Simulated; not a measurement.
## Angle-resolved view of the (111) face of CsCl-type TiAl (slab Ti8Al9)

Wanted: the bands by layer, the work function or ionisation potential, and valence spectra of the (111) face of CsCl-type TiAl (slab Ti8Al9).

Calculated with an electronic-structure code; DFT, PBEsol, plane-wave PAW, default files, scalar-relativistic, in the first sound run; inputs show where later runs differ.

Most raw output is cut from this account.

### 1. The starting structure

The structure is cubic, space group Pm-3m (No. 221). Conventional cell: a = 3.179 Å, b = 3.179 Å, c = 3.179 Å, α = 90.00°, β = 90.00°, γ = 90.00°. Nearest to Ti lie 8 Al at 2.75 Å. Al has 8 Ti at 2.75 Å nearest. Farther neighbours are not listed.

### 2. The crystal that the slab is cut from

The crystal itself, as given and without relaxation, is the reference for what the surface changes.

Input file input.yaml:

```yaml
crystal:
  lattice:
    - [3.179064, 0.0, 0.0]
    - [0.0, 3.179064, 0.0]
    - [0.0, 0.0, 3.179064]
  atoms:
    - { symbol: Ti, position: [0.0, 0.0, 0.0] }
    - { symbol: Al, position: [0.5, 0.5, 0.5] }
kpoints:
  mp_grid: { grid: [8, 8, 8] }
scf:
  occupations: { method: fermi_dirac, width: 0.05 }
  n_extra_bands: 4
hamiltonian:
  xc: pbesol
  pseudopotentials: { kind: paw }
output:
  forces: true
  stress: true
```

Command:

```bash
$ dft run input.yaml --threads 4 --pin off --max-ram 14336MiB --backend cpu --events-out ev --progress --plain --runs-dir out
```

It took 1.2 s on 4 threads of Arm Neoverse V2, shared host; peak memory 0.29 GiB; 1.6 s of CPU time.

Numbers from this step:

```yaml
free_energy: -2998.9853 eV
energy_at_zero_smearing: -2998.9737 eV
smearing_term_ts: 0.02336 eV
fermi_energy: 11.35 eV
symmetry_operations: 48
pressure: -2.386 GPa
```

At -2.4 GPa the cell is away from the equilibrium volume of this level: left free, it would shrink.

### 3. Relaxation

System of this step: Ti8Al9. The cell holds 17 atoms: 9 Al and 8 Ti. Cell: a = 4.496 Å, b = 4.496 Å, c = 30.683 Å, α = 90.0°, β = 90.0°, γ = 60.0°. It derives from TiAl. How the cell was made: not stoichiometric; both faces alike. Regions: L1, 1 atom (1 Al); L2, 1 atom (1 Ti); L3, 1 atom (1 Al); mid, 3 atoms (2 Ti and 1 Al); rest, 11 atoms (5 Ti and 6 Al). Vacuum lies along c.

Levels and vacuum steps follow bond lengths, so the atoms are relaxed first. 7 atoms are held to stand for the bulk.

Input file input.yaml:

```yaml
crystal:
  lattice:
    - [4.4958754245, 0.0, 0.0]
    - [2.2479377122, 3.8935423298, 0.0]
    - [0.0, 0.0, 30.6834676494]
  atoms:
    - { symbol: Al, position: [0.333333333, 0.333333333, 0.739273276] }
    - { symbol: Ti, position: [0.666666667, 0.666666667, 0.709364117] }
    - { symbol: Al, position: [0.0, 0.0, 0.679454957] }
    - { symbol: Ti, position: [0.333333333, 0.333333333, 0.649545798] }
    - { symbol: Al, position: [0.666666667, 0.666666667, 0.619636638] }
    - { symbol: Ti, position: [0.0, 0.0, 0.589727479] }
    - { symbol: Al, position: [0.333333333, 0.333333333, 0.559818319] }
    - { symbol: Ti, position: [0.666666667, 0.666666667, 0.52990916] }
    - { symbol: Al, position: [0.0, 0.0, 0.5] }
    - { symbol: Ti, position: [0.333333333, 0.333333333, 0.47009084] }
    - { symbol: Al, position: [0.666666667, 0.666666667, 0.440181681] }
    - { symbol: Ti, position: [0.0, 0.0, 0.410272521] }
    - { symbol: Al, position: [0.333333333, 0.333333333, 0.380363362] }
    - { symbol: Ti, position: [0.666666667, 0.666666667, 0.350454202] }
    - { symbol: Al, position: [0.0, 0.0, 0.320545043] }
    - { symbol: Ti, position: [0.333333333, 0.333333333, 0.290635883] }
    - { symbol: Al, position: [0.666666667, 0.666666667, 0.260726724] }
kpoints:
  mp_grid: { grid: [12, 12, 1] }
scf:
  occupations: { method: fermi_dirac, width: 0.05 }
  n_extra_bands: 14
hamiltonian:
  xc: pbesol
  pseudopotentials: { kind: paw }
output:
  forces: true
  write_potential: true
  volumetric_format: []
relax:
  f_tol: 0.03
  max_steps: 45
  constraints: [{ sites: [5, 6, 7, 8, 9, 10, 11] }]
```

Wall time 47 s (4 threads); peak memory 1.6 GiB.

The steps of the relaxation:

```csv
step,energy less that of the first step (eV),largest force component (eV/Å)
1,0.0000,0.4469
2,-0.0912,0.1544
3,-0.0957,0.0301
4,-0.0961,0.0171
```

The run keeps the 12 symmetry operations that it works with, so distortions that break them were not tested.

The atoms that moved most (Å):

```csv
atom,dx,dy,dz,length
Al17,0.000,0.000,0.134,0.134
Al1,0.000,0.000,-0.134,0.134
Al15,0.000,0.000,-0.092,0.092
Al3,0.000,0.000,0.092,0.092
Ti16,0.000,0.000,0.072,0.072
Ti2,0.000,0.000,-0.072,0.072
Ti14,0.000,0.000,0.048,0.048
Ti4,0.000,0.000,-0.048,0.048
```

Numbers from this step:

```yaml
free_energy: -24512.0749 eV
energy_at_zero_smearing: -24511.9800 eV
smearing_term_ts: 0.1897 eV
fermi_energy: 3.502 eV
symmetry_operations: 12
work_function_upper_face: 4.549 eV
work_function_lower_face: 4.549 eV
```

The relaxation ends 5.7 meV an atom lower, with a largest force component of 0.017 eV/Å on the free atoms.

### 4. Layer-resolved bands, DOS and potential

The main run: bands along the zone's path, each state's share in the top and middle regions, the DOS and the planar potential.

Input file input.yaml:

```yaml
crystal:
  lattice:
    - [4.4958754245, 0.0, 0.0]
    - [2.2479377122, 3.8935423298, 0.0]
    - [0.0, 0.0, 30.6834676494]
  atoms:
    - { symbol: Al, position: [0.3333333333, 0.3333333333, 0.734890814] }
    - { symbol: Ti, position: [0.6666666667, 0.6666666667, 0.7070163837] }
    - { symbol: Al, position: [0.0, 0.0, 0.6824409817] }
    - { symbol: Ti, position: [0.3333333333, 0.3333333333, 0.6479720678] }
    - { symbol: Al, position: [0.6666666667, 0.6666666667, 0.6185163561] }
    - { symbol: Ti, position: [0.0, 0.0, 0.589727479] }
    - { symbol: Al, position: [0.3333333333, 0.3333333333, 0.559818319] }
    - { symbol: Ti, position: [0.6666666667, 0.6666666667, 0.52990916] }
    - { symbol: Al, position: [0.0, 0.0, 0.5] }
    - { symbol: Ti, position: [0.3333333333, 0.3333333333, 0.47009084] }
    - { symbol: Al, position: [0.6666666667, 0.6666666667, 0.440181681] }
    - { symbol: Ti, position: [0.0, 0.0, 0.410272521] }
    - { symbol: Al, position: [0.3333333333, 0.3333333333, 0.3814836439] }
    - { symbol: Ti, position: [0.6666666667, 0.6666666667, 0.3520279322] }
    - { symbol: Al, position: [0.0, 0.0, 0.3175590183] }
    - { symbol: Ti, position: [0.3333333333, 0.3333333333, 0.2929836163] }
    - { symbol: Al, position: [0.6666666667, 0.6666666667, 0.265109186] }
kpoints:
  mp_grid: { grid: [12, 12, 1] }
scf:
  occupations: { method: fermi_dirac, width: 0.05 }
  n_extra_bands: 17
hamiltonian:
  xc: pbesol
  pseudopotentials: { kind: paw }
output:
  forces: true
  write_potential: true
  volumetric_format: []
  dos:
    projected:
      site_lists:
        layer_1: [0]
        layer_2: [1]
        layer_3: [2]
        middle: [7, 8, 9]
        other_layers: [3, 4, 5, 6, 10, 11, 12, 13, 14, 15, 16]
    de: 0.05
    e_range: [-30, 12]
    method: { smearing: { sigma: 0.15, scheme: gaussian } }
  eigenstates:
    kpoints:
      - [-0.33333333, 0.33333333, 0.0]
      - [-0.375, 0.3125, 0.0]
      - [-0.41666667, 0.29166667, 0.0]
      - [-0.45833333, 0.27083333, 0.0]
      - [0.5, 0.25, 0.0]
      - [0.45833333, 0.22916667, 0.0]
      # [... 30 more points ...]
      - [-0.375, 0.25, 0.0]
      - [-0.35416667, 0.29166667, 0.0]
    e_range: [-8.0, 4.0]
    unfold:
      supercell_matrix: [[1, 0, 0], [0, 1, 0], [0, 0, 1]]
      layers:
        axis: 3
        edges: [0.134745, 0.334794, 0.430314, 0.569686, 0.665205, 0.865253]
```

Run time: 39 s. Hardware: 4 threads; peak memory 2 GiB.

This step gave:

* zero of energy: Fermi level
* share of occupied states in no projected shell: 0.0145 of the occupied states in the window
* DOS at the Fermi level: 23.23 states/eV/cell

A(k,E), total over k along the path and E. Zero: Fermi level.

Ten even steps from '_' (0.1 eV⁻¹) to '@' (17.3 eV⁻¹), each cell a mean:
```
@@@@@@%%########********####******####%%####%%%%%%%%%%%%@@@@
==++++**####********++==----++++++++**##%%%%@@@@@@@@%%**++==
@@@@##**++====--..................::----++**########**##%%@@
::----==--::..______________________..::--==============--::
--::----======--::..__________....--====------------::::::--
----::::::--==++**##############**==--::::::::::::..::------
::::----::::::::--==++******++++====------------====----::::
........::::::::------------------------====++++==::::......
::....::::::------------::--------========--::::::::::::::::
..::::..::----====------------------::..........::::::::::..
--::::--::..::..__......................__________..::::::--
..::......::____........__......::....____............::::..
--::::....__..::..________________..::....______________..::
________..::......______________......::::............______
__..::::......______________________......::::............__
::....::::..______..............______........::::::::::::::
------::......________________________..............::------
==--......______....____________..______..::::......::::--==
........______________________________..__....::::::::::::..
____....______..__________________..____..__..::::....______
______....__..______............______..__..________________
________....____..________________..____..__________________
```
Columns: k along the path (Å⁻¹) from 0 to 2.20; rows upwards: E (eV) from -7.7 to 0.772.

A(k,E), top over k along the path and E. Zero: Fermi level.

Values in eV⁻¹, 12 rows by 16 columns, each cell a mean:
```
2.87 2.74 2.45 2.45 2.16 2.03 2.00 2.02 2.12 2.27 2.44 2.37 2.28 2.48 2.76 2.86
1.89 1.91 1.52 0.88 0.49 0.29 0.26 0.27 0.35 0.69 1.46 2.36 2.73 2.36 1.98 1.88
0.64 0.91 1.37 1.55 1.35 0.75 0.52 0.56 1.00 1.47 1.44 1.09 0.90 1.04 0.79 0.64
0.89 0.80 0.73 0.89 1.27 2.11 2.54 2.43 1.78 1.11 0.96 1.06 1.16 0.91 0.88 0.89
0.58 0.63 0.79 0.88 1.10 1.07 0.92 0.96 1.09 1.00 0.85 0.63 0.55 0.71 0.67 0.61
0.79 0.74 0.63 0.57 0.36 0.35 0.35 0.36 0.33 0.35 0.32 0.28 0.29 0.38 0.62 0.77
0.52 0.41 0.31 0.38 0.45 0.23 0.15 0.17 0.32 0.50 0.30 0.28 0.28 0.28 0.37 0.49
0.21 0.52 0.80 0.51 0.21 0.18 0.18 0.18 0.19 0.30 0.71 0.70 0.48 0.44 0.36 0.22
1.29 0.87 0.38 0.23 0.20 0.21 0.21 0.21 0.21 0.19 0.32 0.57 0.79 0.85 1.10 1.29
0.63 0.51 0.34 0.23 0.25 0.22 0.19 0.20 0.24 0.24 0.28 0.52 0.77 0.79 0.71 0.64
0.08 0.26 0.36 0.34 0.29 0.12 0.11 0.11 0.19 0.32 0.35 0.36 0.30 0.24 0.14 0.06
0.02 0.05 0.23 0.34 0.32 0.30 0.30 0.31 0.30 0.33 0.31 0.15 0.03 0.02 0.02 0.02
```
Columns: k along the path (Å⁻¹) from 0 to 2.20; rows upwards: E (eV) from -7.7 to 0.772.

A(k,E), middle over k along the path and E. Zero: Fermi level.

Ten even steps from '_' (0.03 eV⁻¹) to '@' (4.43 eV⁻¹), each cell a mean:
```
@@@@@@%%####%%%%##**++******++**##%%@@@@%%%%@@@@@@%%@@@@@@@@
----==**##**++==++**##++--==**##++====++%%@@@@@@@@@@##++----
@@@@%%****++++==::....::--::....::------======++++**##%%@@@@
::::----::....______________________..::--========--====--::
============--::..______________..::::::--::::::::::::::--==
====--::::::--==++++++******++++==--::::::::::::::::--======
..::----::::::----==++++++**++++==========--::--==++==--::..
........::::::::------------------------==++####==::::......
::::..::::--------------::--------==**##**++======::::::::::
..::::..::----++##++============++==::..........::==::::....
::..::--::..----....::::::::::::..::....__________..--::..::
..::....----..__......................______________..----..
==------..____..__________________........____________..::==
____________......______________........................____
________..::::..__________________..................________
......::--::..__..................__........::::::::::......
::--==--......________________________..::..........::----::
##==::....______________________________..::::..........--**
..::__..______________________________..__..::....::--====::
__....__________________________________..__..====--::______
______..____..________________________..__....______________
________..____....________________..____....________________
```
Columns: k along the path (Å⁻¹) from 0 to 2.20; rows upwards: E (eV) from -7.7 to 0.772.

Peaks of A(k,E) at the labelled points: for each region the eleven nearest the zero at most, each over 6 % of that point's highest, and the highest may be left out; weight and spread sum the levels within three half widths or 0.3 eV, so near peaks share levels. Peaks of the spectral function, the first 40 of 86 rows:

```csv
point,weight on,E (eV),A (1/eV),weight near the peak,rms spread of levels (eV)
K,total,-2.62,8.377,2,0
K,total,-2.02,4.739,1,0
K,total,-1.68,5.441,3,0.116
K,total,-1.44,9.265,4,0.176
K,total,-1.18,6.591,5,0.193
K,total,-1,9.514,3,0.085
K,total,-0.26,22.16,9,0.073
K,total,-0.16,23.24,9,0.073
K,total,0.18,10.86,4,0.142
K,total,0.66,20.01,10,0.133
K,top,-5.08,3.233,0.795,0
K,top,-3.94,1.486,0.359,0.004
K,top,-3.2,2.289,0.558,0.002
K,top,-2.62,1.53,0.365,0
K,top,-2.02,1.089,0.238,0
K,top,-1.68,1.282,0.556,0.123
K,top,-1.44,1.391,0.633,0.167
K,top,-1,1.176,0.32,0.077
K,top,-0.28,4.082,1.222,0.062
K,top,0.18,3.754,0.952,0.088
K,top,0.66,4.626,2.021,0.119
K,middle,-5.08,1.058,0.236,0
K,middle,-3.94,4.774,1.189,0.004
K,middle,-3.2,2.171,0.512,0.002
K,middle,-2.62,2.456,0.595,0
K,middle,-2.02,1.164,0.245,0
K,middle,-1.66,0.987,0.731,0.097
K,middle,-1.42,2.719,1.085,0.16
K,middle,-1.16,2.301,1.78,0.19
K,middle,-1,3.771,1.186,0.082
K,middle,-0.16,7.055,2.304,0.059
K,middle,0.56,5.26,2.266,0.096
Γ,total,-2.34,9.081,2,0
Γ,total,-1.92,9.897,3,0.144
Γ,total,-1.58,19.99,10,0.1
Γ,total,-1.4,22.15,10,0.1
Γ,total,0.04,6.731,2,0.051
Γ,total,0.5,19.2,5,0.029
Γ,total,0.82,17.29,7,0.146
Γ,top,-3,0.455,0.334,0.117
```

The DOS has structure finer than the step of the table below, so its rows give means over 0.5 eV, whole bins alone (the curve runs from -10.9 to 0.575 eV). Peaks (eV: height): total -5.03: 7.66, -1.32: 14.1; Ti 3d -1.32: 8.92; Al 3p -5.03: 1.95, -2.73: 6.36, -1.82: 5.89, 0.17: 3.99; Al 3s -5.62: 3.01, -5.03: 3.14; Ti 4s -7.72: 1.12, -7.22: 1.15, -6.72: 1.01, 0.07: 0.894.

* holds the states left over by the projection beside any projected weight of its own. The DOS by E, zero at the Fermi level; means over each step; values in states/eV/cell:

```csv
E (eV),total,Ti 3d,Al 3p,Al 3s,Ti 4s,Ti 4p*
-10.0,0,0,0,0,0,0
-9.5,0.0103,0,3.1e-4,0.00313,0.00681,3.1e-5
-9.0,0.505,4.6e-4,0.0287,0.155,0.318,0.00237
-8.5,1.26,0.00483,0.142,0.405,0.701,0.0106
-8.0,1.90,0.0207,0.319,0.651,0.890,0.0237
-7.5,2.39,0.0513,0.503,0.875,0.918,0.0381
-7.0,3.16,0.126,0.767,1.25,0.950,0.0601
-6.5,3.67,0.239,0.955,1.60,0.791,0.0813
-6.0,5.13,0.557,1.31,2.50,0.636,0.125
-5.5,5.32,1.01,1.30,2.57,0.329,0.122
-5.0,6.32,1.67,1.59,2.59,0.363,0.105
-4.5,4.64,1.37,1.36,1.57,0.279,0.0625
-4.0,3.95,1.09,1.55,0.871,0.386,0.0549
-3.5,5.04,1.36,2.32,0.713,0.552,0.0882
-3.0,8.04,2.72,3.95,0.555,0.671,0.145
-2.5,11.6,4.66,5.51,0.600,0.572,0.214
-2.0,11.1,4.96,5.39,0.336,0.176,0.277
-1.5,13.0,7.58,4.45,0.373,0.171,0.388
-1.0,11.9,7.55,3.25,0.420,0.361,0.341
-0.5,9.81,7.16,1.81,0.223,0.341,0.272
0.0,22.7,17.9,3.07,0.372,0.820,0.606
```

This run's widths, added to any smearing of the DOS itself: Gaussian 0.6 eV, Lorentzian 0.1 eV plus 0.05 an eV of depth. Intensity against binding energy, zero at the Fermi level; values in % of the maximum within 13 eV:

```csv
binding energy (eV),21.2 eV,150 eV,1486.7 eV,2984.3 eV,5950 eV
-1,2.12,2.18,2.20,1.49,1.28
0,76.1,75.9,55.1,30.0,22.7
1,88.7,91.6,74.9,42.8,32.5
2,63.2,68.1,65.4,39.4,30.4
3,35.0,38.7,63.6,51.4,48.7
4,17.7,20.8,59.7,55.4,54.2
5,20.3,24.5,96.7,93.3,91.4
6,11.1,15.0,94.5,96.5,97.6
7,4.91,7.46,63.7,68.5,72.6
8,2.37,3.72,39.9,44.8,49.2
9,0.915,1.35,15.2,17.5,19.5
10,0.326,0.433,3.17,3.47,3.77
```

Maxima picked by a test of local sharpness, so broad peaks and shoulders can be missing; peaks within 0.45 eV of a curve's cut are left out. Valence peaks, by row:

```csv
photon energy (eV),binding energy (eV),height (% of the maximum within 13 eV),main shell,its share (%)
21.2,4.85,20.59,Ti 3d,80.41
21.2,1.2,91.44,Ti 3d,97.56
21.2,0.3,100,Ti 3d,98.51
150,4.9,24.79,Ti 3d,63.56
150,1.2,94.7,Ti 3d,90.75
150,0.3,100,Ti 3d,94.83
1487,5.55,100,Al 3s,80.78
1487,2.6,71.75,Ti 3d,32.59
1487,1.25,78.31,Ti 3d,55.19
1487,0.3,73.73,Ti 3d,64.8
2984,5.7,100,Al 3s,82.74
2984,2.75,53.69,Al 3s,42.62
2984,1.2,44.36,Al 3s,36.66
2984,0.3,40.33,Ti 3d,37.26
5950,5.75,100,Al 3s,81.03
5950,2.85,49.44,Al 3s,45.9
5950,1.15,33.26,Al 3s,46.96
5950,0.3,30.55,Ti 4s,48.74
```

The planar mean, electrostatic potential oscillates, so the rows of the table below give means over windows of 1.85 Å about each position, cut where the curve ends. Its maxima inside the range that stand out by 2 % of the span (Å: eV): 9.9: -4.72, 11.6: -5.03, 13.5: -4.76, 15.3: -4.74, 17.2: -4.76, 19.0: -5.03, 20.7: -4.72. Its minima: 8.9: -7.94, 11.1: -6.77, 12.4: -7.08, 14.2: -6.93, 16.5: -6.93, 18.3: -7.08, 19.6: -6.77, 21.7: -7.94.

From the Fermi level. Table of planar mean, electrostatic potential by z; means over each step:

```csv
z (Å),"planar mean, electrostatic potential (eV)"
0.93,4.55
2.78,4.55
4.63,4.54
6.48,3.60
8.33,-4.70
10.18,-6.00
12.03,-6.32
13.88,-6.19
15.73,-6.17
17.58,-6.23
19.43,-6.07
21.28,-6.51
23.13,-0.484
24.98,4.39
26.83,4.55
28.68,4.55
30.53,4.55
```

[end of part 1 of 2]

[Logs are printed without paths, hosts, clocks, repeated set-up lines and the standing remarks that a program may print on its own settings, such as how far it seeks lower states.]

[Hosts, paths, dates, database ids (printed as entryN), source tags and the programs' standing remarks are cut or masked in the printed files.]

[Maps of the electrostatic potential energy from the program leave out the sawtooth potential of an applied field or a dipole correction, so their vacuum need not be flat; work functions include it.]
